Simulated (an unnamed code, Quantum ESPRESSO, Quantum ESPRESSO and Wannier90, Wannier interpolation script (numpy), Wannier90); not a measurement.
# PtAu: spin Hall conductivity from Wannier functions

Aim: the intrinsic spin Hall conductivity of PtAu and its change with filling.

Method: PBE, plane waves, spinors with spin–orbit coupling; Wannier interpolation, in Quantum ESPRESSO and Wannier90.

**1. The structure**

It takes space group R-3m (No. 166, trigonal). Conventional cell: a = 2.819 Å, b = 2.819 Å, c = 14.260 Å, α = 90.00°, β = 90.00°, γ = 120.00°. Pt has 6 Pt at 2.82 Å and 6 Au at 2.88 Å nearest. Nearest to Au lie 6 Au at 2.82 Å and 6 Pt at 2.88 Å. Farther neighbours are not listed.

The cell is taken from the Materials Project. The cell comes from a database of computed structures and need not be a phase that has been made.

**2. Self-consistent run**

A spin Hall current needs spin–orbit coupling here, so the states are spinors from the start. The run fixes the density and the energy scale for the windows of the Wannier step.

The input, scf.in:

```
&control
  calculation = 'scf', prefix = 'w', outdir = './tmp', pseudo_dir = './pseudo'
/
&system
  ibrav = 0, nat = 2, ntyp = 2
  ecutwfc = 71
  occupations = 'smearing', smearing = 'fd', degauss = 0.003675
  nbnd = 55
  noncolin = .true., lspinorb = .true.
/
&electrons
  conv_thr = 1e-09, mixing_beta = 0.4, mixing_mode = 'plain', electron_maxstep = 100
/
CELL_PARAMETERS angstrom
 1.40964781 0.81386054 4.75340572
 -1.40964781 0.81386054 4.75340572
 0.00000000 -1.62772109 4.75340572
ATOMIC_SPECIES
 Pt 1.0 Pt.upf
 Au 1.0 Au.upf
ATOMIC_POSITIONS crystal
 Pt 0.50000000 0.50000000 0.50000000
 Au 0.00000000 0.00000000 0.00000000
K_POINTS automatic
 9 9 9 0 0 0
```

The run is started by

```console
$ OMP_NUM_THREADS=1 mpirun -n 4 pw.x -nk 4 -in scf.in > scf.out
```

What it wrote:

```text
[excerpt: banner, timings and solver notes left out]
Program PWSCF v.7.5 starts
     bravais-lattice index     =            0
     lattice parameter (alat)  =       9.4947  a.u.
     unit-cell volume          =     220.8073 (a.u.)^3
     number of atoms/cell      =            2
     number of atomic types    =            2
     number of electrons       =        37.00
     number of Kohn-Sham states=           55
     kinetic-energy cutoff     =      71.0000  Ry
     charge density cutoff     =     284.0000  Ry
     scf convergence threshold =      1.0E-09
     mixing beta               =       0.4000
     number of iterations used =            8  plain     mixing
     Exchange-correlation= PBE
                           (   1   4   3   4   0   0   0)
     Non magnetic calculation with spin-orbit
     celldm(1)=   9.494692  celldm(2)=   0.000000  celldm(3)=   0.000000
     celldm(4)=   0.000000  celldm(5)=   0.000000  celldm(6)=   0.000000
     crystal axes: (cart. coord. in units of alat)
               a(1) = (   0.280562   0.161982   0.946069 )
               a(2) = (  -0.280562   0.161982   0.946069 )
               a(3) = (   0.000000  -0.323965   0.946069 )
     reciprocal axes: (cart. coord. in units 2 pi/alat)
               b(1) = (  1.782138  1.028918  0.352335 )
               b(2) = ( -1.782138  1.028918  0.352335 )
               b(3) = (  0.000000 -2.057836  0.352335 )
     PseudoPot. # 1 for Pt read from file:
     ./pseudo/Pt.upf
     Pseudo is Norm-conserving + core correction, Zval = 18.0
     Generated using ONCVPSP code by D. R. Hamann
     PseudoPot. # 2 for Au read from file:
     ./pseudo/Au.upf
     Pseudo is Norm-conserving + core correction, Zval = 19.0
     Generated using ONCVPSP code by D. R. Hamann
     atomic species   valence    mass     pseudopotential
     Pt               18.00     1.00000     Pt( 1.00)
     Au               19.00     1.00000     Au( 1.00)
     12 Sym. Ops., with inversion, found
   Cartesian axes
     site n.     atom                  positions (alat units)
         1        Pt     tau(   1) = (   0.0000000  -0.0000000   1.4191036  )
         2        Au     tau(   2) = (   0.0000000   0.0000000   0.0000000  )
     number of k points=    85  Fermi-Dirac smearing, width (Ry)=  0.0037
                       cart. coord. in units 2pi/alat
        k(    1) = (   0.0000000   0.0000000   0.0000000), wk =   0.0013717
        k(    2) = (   0.0000000  -0.2286485   0.0391483), wk =   0.0082305
[... cut ...]
   -31.0277 -31.0277 -30.9630 -30.9630 -26.8810 -26.8810 -26.7984 -26.7984
    14.3844  14.3844  14.7614  14.7614  15.7841  15.7841  16.2690  16.2690
    16.9278  16.9278  17.7516  17.7516  18.1021  18.1021  18.4694  18.4694
    19.6018  19.6018  19.7315  19.7315  20.6764  20.6764  21.0680  21.0680
    32.7372  32.7372  33.1051  33.1051  35.2903  35.2903  36.8171  36.8171
    37.9190  37.9190  39.1620  39.1620  39.9351  39.9351  41.8098
          k =-0.0000 0.0000 0.4698 (  2238 PWs)   bands (ev):
   -83.8697 -83.8697 -76.5720 -76.5720 -47.5134 -47.5134 -41.8012 -41.8012
   -30.9983 -30.9983 -30.8998 -30.8998 -26.8002 -26.8002 -26.7579 -26.7579
    13.0357  13.0357  13.7924  13.7924  16.2067  16.2067  16.3626  16.3626
    17.4979  17.4979  17.5897  17.5897  17.6940  17.6940  18.4890  18.4890
    18.9315  18.9315  19.1276  19.1276  20.1573  20.1573  20.7451  20.7451
    31.8294  31.8294  33.8632  33.8632  37.1807  37.1807  37.4760  37.4760
    41.6024  41.6024  42.1113  42.1113  42.9921  42.9922  43.2756
          k =-0.0000 1.8292 0.1566 (  2221 PWs)   bands (ev):
   -83.8683 -83.8683 -76.5699 -76.5699 -47.5180 -47.5180 -41.8077 -41.8077
   -31.0033 -31.0033 -30.9210 -30.9210 -26.8100 -26.8100 -26.7823 -26.7823
    13.5284  13.5284  14.0923  14.0923  16.1452  16.1452  16.2260  16.2260
    17.1109  17.1109  17.6882  17.6882  17.7474  17.7474  18.6150  18.6150
    19.0092  19.0092  19.1842  19.1842  20.3337  20.3337  20.8246  20.8246
    32.7144  32.7144  33.4686  33.4686  37.1505  37.1505  37.8734  37.8734
    39.6519  39.6519  39.8950  39.8950  41.4619  41.4619  41.9827
     the Fermi energy is    21.4344 ev
!    total energy              =    -557.03572167 Ry
     estimated scf accuracy    <          4.3E-10 Ry
     smearing contrib. (-TS)   =      -0.00035948 Ry
     internal energy E=F+TS    =    -557.03536219 Ry
     The total energy is F=E-TS. E is the sum of the following terms:
     one-electron contribution =    -137.89158195 Ry
     hartree contribution      =      91.40995170 Ry
     xc contribution           =     -98.39175606 Ry
     ewald contribution        =    -412.16197587 Ry
     convergence has been achieved in   9 iterations
     XML data file, charge density, pseudopotentials, collected wavefunctions
     Called by init_run:
     Called by electrons:
     Called by c_bands:
     Called by *egterg:
     Called by h_psi:
                                        0.00s GPU  (     761 calls)
     General routines
     Parallel routines
=------------------------------------------------------------------------------=
   JOB DONE.
=------------------------------------------------------------------------------=
=------------------------------------------------------------------------------=
   JOB DONE.
=------------------------------------------------------------------------------=
```

Run time: 4.9 min. Hardware: 4 MPI ranks of Arm Neoverse V1, shared host; 20 min of CPU time.

Read from the output:

| Item | Value |
| --- | --- |
| Fermi energy | 21.43 eV |

The run, held to time reversal, converged; its Fermi energy lies at 21.43 eV on this program's zero.

**3. States along a path**

A path that lies mostly off the mesh serves as the test of the interpolation.

The input, bands.in:

```
&control
  calculation = 'bands', prefix = 'w', outdir = './tmp', pseudo_dir = './pseudo', verbosity = 'low'
/
&system
  ibrav = 0, nat = 2, ntyp = 2
  ecutwfc = 71
  occupations = 'smearing', smearing = 'fd', degauss = 0.003675
  nbnd = 55
  noncolin = .true., lspinorb = .true.
/
&electrons
  conv_thr = 1e-09, mixing_beta = 0.4, mixing_mode = 'plain', electron_maxstep = 100, diago_full_acc = .true.
/
CELL_PARAMETERS angstrom
 1.40964781 0.81386054 4.75340572
 -1.40964781 0.81386054 4.75340572
 0.00000000 -1.62772109 4.75340572
ATOMIC_SPECIES
 Pt 1.0 Pt.upf
 Au 1.0 Au.upf
ATOMIC_POSITIONS crystal
 Pt 0.50000000 0.50000000 0.50000000
 Au 0.00000000 0.00000000 0.00000000
K_POINTS crystal_b
6
 0.00000000 0.00000000 0.00000000 10
 0.50000000 0.50000000 0.50000000 10
 0.81378999 0.18621001 0.50000000 10
 0.50000000 -0.18621001 0.18621001 10
 0.50000000 0.00000000 -0.00000000 10
 0.00000000 0.00000000 0.00000000 10
```

The run is started by

```console
$ OMP_NUM_THREADS=1 mpirun -n 4 pw.x -nk 4 -in bands.in > bands.out
```

What it wrote:

```text
[excerpt: banner, timings and solver notes left out]
[banner, memory and clock lines left out]
     bravais-lattice index     =            0
     lattice parameter (alat)  =       9.4947  a.u.
     unit-cell volume          =     220.8073 (a.u.)^3
     number of atoms/cell      =            2
     number of atomic types    =            2
     number of electrons       =        37.00
     number of Kohn-Sham states=           55
     kinetic-energy cutoff     =      71.0000  Ry
     charge density cutoff     =     284.0000  Ry
     Exchange-correlation= PBE
[...]
-83.8695 -83.8695 -76.5719 -76.5719 -47.5133 -47.5133 -41.8007 -41.8007
   -31.0008 -31.0008 -30.8996 -30.8996 -26.7945 -26.7945 -26.7571 -26.7571
    11.6677  11.6677  14.1745  14.1745  16.1222  16.1222  16.8038  16.8038
    17.4232  17.4232  17.4530  17.4530  18.0332  18.0332  19.2565  19.2565
    19.4237  19.4237  20.4981  20.4981  20.5434  20.5434  21.2468  21.2468
    25.5192  25.5192  35.8229  35.8229  36.0725  36.0725  39.0414  39.0414
    39.5362  39.5362  40.4390  40.4390  40.6628  40.6628  41.0374
     XML data file, pseudopotentials, collected wavefunctions
                                        0.00s GPU  (     592 calls)
                                        0.00s GPU  (     592 calls)
```

The job ended after 1.9 min (4 MPI ranks; 7.6 min of CPU time).

**4. Non-self-consistent run**

This interface needs every point of a uniform mesh, without symmetry, and many empty states for the outer window.

The input, nscf.in:

```
&control
  calculation = 'nscf', prefix = 'w', outdir = './tmp', pseudo_dir = './pseudo', verbosity = 'low'
/
&system
  ibrav = 0, nat = 2, ntyp = 2
  ecutwfc = 71
  occupations = 'smearing', smearing = 'fd', degauss = 0.003675
  nbnd = 90
  noncolin = .true., lspinorb = .true.
  nosym = .true., noinv = .true.
/
&electrons
  conv_thr = 1e-09, mixing_beta = 0.4, mixing_mode = 'plain', electron_maxstep = 100, diago_full_acc = .true.
/
CELL_PARAMETERS angstrom
 1.40964781 0.81386054 4.75340572
 -1.40964781 0.81386054 4.75340572
 0.00000000 -1.62772109 4.75340572
ATOMIC_SPECIES
 Pt 1.0 Pt.upf
 Au 1.0 Au.upf
ATOMIC_POSITIONS crystal
 Pt 0.50000000 0.50000000 0.50000000
 Au 0.00000000 0.00000000 0.00000000
K_POINTS crystal
216
 0.0000000000 0.0000000000 0.0000000000 0.00462963
 0.0000000000 0.0000000000 0.1666666667 0.00462963
 0.0000000000 0.0000000000 0.3333333333 0.00462963
 ... (the rest of the uniform mesh)
```

The run is started by

```console
$ OMP_NUM_THREADS=1 mpirun -n 4 pw.x -nk 4 -in nscf.in > nscf.out
```

What it wrote:

```text
[excerpt: banner, timings and solver notes left out]
[banner, memory and clock lines left out]
     bravais-lattice index     =            0
     lattice parameter (alat)  =       9.4947  a.u.
     unit-cell volume          =     220.8073 (a.u.)^3
     number of atoms/cell      =            2
     number of atomic types    =            2
     number of electrons       =        37.00
     number of Kohn-Sham states=           90
     kinetic-energy cutoff     =      71.0000  Ry
     charge density cutoff     =     284.0000  Ry
[...]
Dense  grid:    17917 G-vectors     FFT dimensions: (  54,  54,  54)
     The potential is recalculated from file :
     ./tmp/w.save/charge-density
     Starting wfcs are   40 randomized atomic wfcs +   50 random wfcs
     Band Structure Calculation
     End of band structure calculation
     Number of k-points >= 100: set verbosity='high' to print the bands.
     the Fermi energy is    21.2717 ev
     (compare with:    21.4344 eV, computed in scf)
     XML data file, pseudopotentials, collected wavefunctions
                                        0.00s GPU  (    2065 calls)
                                        0.00s GPU  (    2065 calls)
```

Wall time 16 min (4 MPI ranks); 63 min of CPU time.

**5. The interface to Wannier90**

Overlaps between neighbouring points give spreads and the position operator; the spin matrices serve the spin current.

The input, pw2wan.in:

```
&inputpp
  outdir = './tmp', prefix = 'w', seedname = 'w'
  write_mmn = .true., write_amn = .true., write_spn = .true., spn_formatted = .true.
/
```

The run is started by

```console
$ OMP_NUM_THREADS=1 mpirun -n 4 pw2wannier90.x -in pw2wan.in > pw2wannier90.out
```

What it wrote:

```text
[excerpt: banner, timings and solver notes left out]
[banner, memory and clock lines left out]
     Reading nscf_save data
     ./tmp/w.save/
     IMPORTANT: XC functional enforced from input :
     Exchange-correlation= PBE
                           (   1   4   3   4   0   0   0)
     Any further DFT definition will be discarded
     Please, verify this is what you really want
     Reading collected, re-writing distributed wavefunctions
      Spin CASE ( non-collinear )
  Wannier mode is: standalone
  -----------------
  *** Reading nnkp
  -----------------
[...]
0.000000   -0.000000    1.419104  1  1  1    1.000000
[... cut ...]
  *** Compute  A projections
  Number of local k points =      216
  AMN calculated
  ---------------
  *** Compute  M
  ---------------
  Number of local k points =      216
  MMN calculated
  ------------------
  *** Compute  Spin
  ------------------
  Number of local k points =      216
  SPIN calculated
  *** Orbital terms are not computed
  *** SHC terms are not computed
  ----------------
  *** Write bands
  ----------------
  *** Plot info is not printed
  *** Parity info is not printed
  ------------
  *** Stop pp
  ------------
     Internal routines:
     Internal routines:
```

Run time: 2.2 min. Hardware: 4 MPI ranks.

**6. Wannier90**

The subspace is chosen for smoothness across the zone with the frozen states kept; with no localisation steps the functions are the projections of the trial orbitals on that subspace.

The input, w.win:

```
num_wann = 36
num_bands = 74
exclude_bands = 1-16
dis_win_max = 61.29
dis_froz_max = 24.43
dis_num_iter = 40
dis_conv_tol = 1e-7
dis_mix_ratio = 0.8
num_iter = 0
conv_tol = 1e-6
conv_window = 4
num_print_cycles = 50
guiding_centres = true
spinors = true
spn_formatted = true
write_u_matrices = true
begin projections
f=0.500000,0.500000,0.500000:s;p;d
f=0.000000,0.000000,0.000000:s;p;d
end projections
begin unit_cell_cart
ang
 1.40964781 0.81386054 4.75340572
 -1.40964781 0.81386054 4.75340572
 0.00000000 -1.62772109 4.75340572
end unit_cell_cart
begin atoms_frac
Pt 0.50000000 0.50000000 0.50000000
Au 0.00000000 0.00000000 0.00000000
end atoms_frac
mp_grid = 6 6 6
begin kpoints
 0.0000000000 0.0000000000 0.0000000000
 0.0000000000 0.0000000000 0.1666666667
 0.0000000000 0.0000000000 0.3333333333
 ... (the rest of the uniform mesh)
end kpoints
```

The run is started by

```console
$ OMP_NUM_THREADS=1 mpirun -n 4 wannier90.x w > wannier90.out
```

What it wrote:

```text
[excerpt: banners, tables of k-points and intermediate centres left out]
                                    SYSTEM
                                    ------
                              Lattice Vectors (Ang)
                    a_1     1.409648   0.813861   4.753406
                    a_2    -1.409648   0.813861   4.753406
                    a_3     0.000000  -1.627721   4.753406
                   Unit Cell Volume:      32.72026  (Ang^3)
                        Reciprocal-Space Vectors (Ang^-1)
                    b_1     2.228637   1.286704   0.440609
                    b_2    -2.228637   1.286704   0.440609
                    b_3     0.000000  -2.573408   0.440609
 *----------------------------------------------------------------------------*
 |   Site       Fractional Coordinate          Cartesian Coordinate (Ang)     |
 +----------------------------------------------------------------------------+
 | pt   1   0.50000   0.50000   0.50000   |    0.00000  -0.00000   7.13011    |
 | au   1   0.00000   0.00000   0.00000   |    0.00000   0.00000   0.00000    |
 *----------------------------------------------------------------------------*
                                ------------
                                K-POINT GRID
[... cut ...]
  WF centre and spread   18  ( -0.000000,  0.000000,  7.130109 )     0.83003832
  WF centre and spread   19  ( -0.000000,  0.000000, -0.000000 )     1.83802580
  WF centre and spread   20  (  0.000000, -0.000000, -0.000000 )     1.83802580
  WF centre and spread   21  ( -0.000000, -0.000000,  0.000000 )     2.08492320
  WF centre and spread   22  ( -0.000000,  0.000000,  0.000000 )     2.08492320
  WF centre and spread   23  (  0.000000,  0.000000, -0.000000 )     2.04212056
  WF centre and spread   24  ( -0.000000,  0.000000, -0.000000 )     2.04212056
  WF centre and spread   25  ( -0.000000,  0.000000,  0.000000 )     2.04212472
  WF centre and spread   26  (  0.000000,  0.000000, -0.000000 )     2.04212472
  WF centre and spread   27  ( -0.000000,  0.000000, -0.000000 )     0.78135913
  WF centre and spread   28  ( -0.000000,  0.000000,  0.000000 )     0.78135913
  WF centre and spread   29  (  0.000000,  0.000000,  0.000000 )     0.79676746
  WF centre and spread   30  ( -0.000000,  0.000000, -0.000000 )     0.79676746
  WF centre and spread   31  ( -0.000000,  0.000000,  0.000000 )     0.79676748
  WF centre and spread   32  (  0.000000,  0.000000,  0.000000 )     0.79676748
  WF centre and spread   33  ( -0.000000, -0.000000, -0.000000 )     0.77936785
  WF centre and spread   34  (  0.000000,  0.000000, -0.000000 )     0.77936785
  WF centre and spread   35  (  0.000000, -0.000000,  0.000000 )     0.77936786
  WF centre and spread   36  (  0.000000, -0.000000, -0.000000 )     0.77936786
  Sum of centres and spreads ( -0.000000,  0.000000,128.341954 )    49.20429605
         Spreads (Ang^2)       Omega I      =    28.602034449
        ================       Omega D      =     0.001547892
                               Omega OD     =    20.600713348
    Final Spread (Ang^2)       Omega Total  =    49.204295688
 Writing checkpoint file w.chk... done
 *---------------------------------------------------------------------------*
 |                               PLOTTING                                    |
 *---------------------------------------------------------------------------*
 *===========================================================================*
 *===========================================================================*
 All done: wannier90 exiting
```

Wannier90's subspace iteration was stopped at its cap, which is common practice; the check of the interpolation is the first test of the model.

Read from the output:

| Property | Result |
| --- | --- |
| gauge-invariant spread | 28.60 Å² |
| diagonal spread | 0.001548 Å² |
| off-diagonal spread | 20.60 Å² |
| total spread | 49.20 Å² |

(Part 1 of 2 ends here.)

[Logs and program files are shortened in this print: banners, set-up blocks, solver, clock and traceback lines can be left out without a mark of their own.]

[Logs are printed without paths, hosts, clocks, repeated set-up lines and the standing remarks that a program may print on its own settings, such as how far it seeks lower states.]

[Hosts, paths, dates, database ids (printed as entryN), source tags and the programs' standing remarks are cut or masked in the printed files.]

[Where a cell is said to come from a database of computed structures, the database is the Materials Project.]

[Lattice constants of own cells that a recipe calls measured were typed without a cited source.]
